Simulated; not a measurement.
## Mg2Ge (Fm-3m): optical mode 3 T2g to Eg pair part against strain, fitted and tested on a withheld row

The database entry behind the starting cell differs from later determinations by our own check (0.1 to 0.3 % short, probably kX units), so it need not match the best structure at ambient conditions.

System: Mg2Ge (Fm-3m), 2 Mg and 1 Ge in the cell. From the study “Mg2Ge (Fm-3m) under biaxial strain in the (111) plane”.

Method: DFT PBEsol, scalar-relativistic, plane waves, PAW; PAW set soft_1. Settings shared by all rows: cutoff 420 eV, Gaussian occupations, smearing width 0.01 eV. These are harmonic frequencies at zero temperature: anharmonic shifts, linewidths and thermal expansion are left out. The PAW files were made for PBE; the program adapts parts of them to the functional of the run, but their partial waves stay those of PBE, an approximation that was not tested in this session. Only the zone centre was solved, so an instability at another wavevector cannot show here.

Optical modes are counted from below at rest and tracked from member to member by their patterns, and modes that stay within 0.3 cm⁻¹ of each other stand once; the edges not held and the atoms are relaxed in each cell; all runs use 12×12×12 k points and Gaussian smearing of 0.01 eV.

Computed values, one withheld:

```csv
strain (%),optical mode 3 T2g to Eg pair part (cm⁻¹)
-4,268.53
-3,?
-2,266.44
-1,261.41
0,255.43
1,249.13
2,242.01
3,235.15
4,230.13
```

Q: Choose a law, fit it, and give the withheld optical mode 3 T2g to Eg pair part (strain = -3 %).

**Law.** A mode that keeps its pattern shifts smoothly with strain, linearly at first; a cubic holds the slope and its change. In symbols, ω = c0 + c1 x + c2 x² + c3 x³, x in %, with optical mode 3 T2g to Eg pair part in cm⁻¹.

**Fit.** Least squares on 8 rows gives c0 = 255.635, c1 = -6.5059, c2 = -0.39578 and c3 = 0.10573.

| strain (%) | computed | fit | computed − fit |
| --- | --- | --- | --- |
| -4 | 268.53 | 268.559 | -0.029 |
| -2 | 266.44 | 266.218 | 0.222 |
| -1 | 261.41 | 261.639 | -0.229 |
| 0 | 255.43 | 255.635 | -0.205 |
| 1 | 249.13 | 248.839 | 0.291 |
| 2 | 242.01 | 241.886 | 0.124 |
| 3 | 235.15 | 235.410 | -0.260 |
| 4 | 230.13 | 230.046 | 0.084 |

At zero strain the mode shifts by -6.51 cm⁻¹, or -2.54 %, for each percent of strain.

**Prediction.** At strain = -3 % the law predicts 268.736 cm⁻¹. The computed value is 270.84 cm⁻¹, 2.104 above the prediction (0.8 % of it). The row lies between fitted rows, so this is an interpolation. The miss is 11 times the rms residual of the fit, 0.200.

So the prediction fails: the law follows the fitted rows but not this one.

Wall times in the study that this comes from, which may hold more runs than are used here (PBEsol, Mg2Ge, 3 atoms, cutoff 420 eV), all on 4 threads of AMD EPYC 9R14 (Zen 4), shared host:

| run | k-mesh | runs | wall time |
| --- | --- | --- | --- |
| cell relaxation | 10×10×10 | 1 | 2.3 s |
| cell relaxation | 12×12×12 | 9 | 2 to 9.9 s each |
| DFPT phonons | 12×12×12 | 9 | 9.7 to 33 s each |

[Logs are printed without paths, hosts, clocks, repeated set-up lines and the standing remarks that a program may print on its own settings, such as how far it seeks lower states.]

[Hosts, paths, dates, database ids (printed as entryN), source tags and the programs' standing remarks are cut or masked in the printed files.]
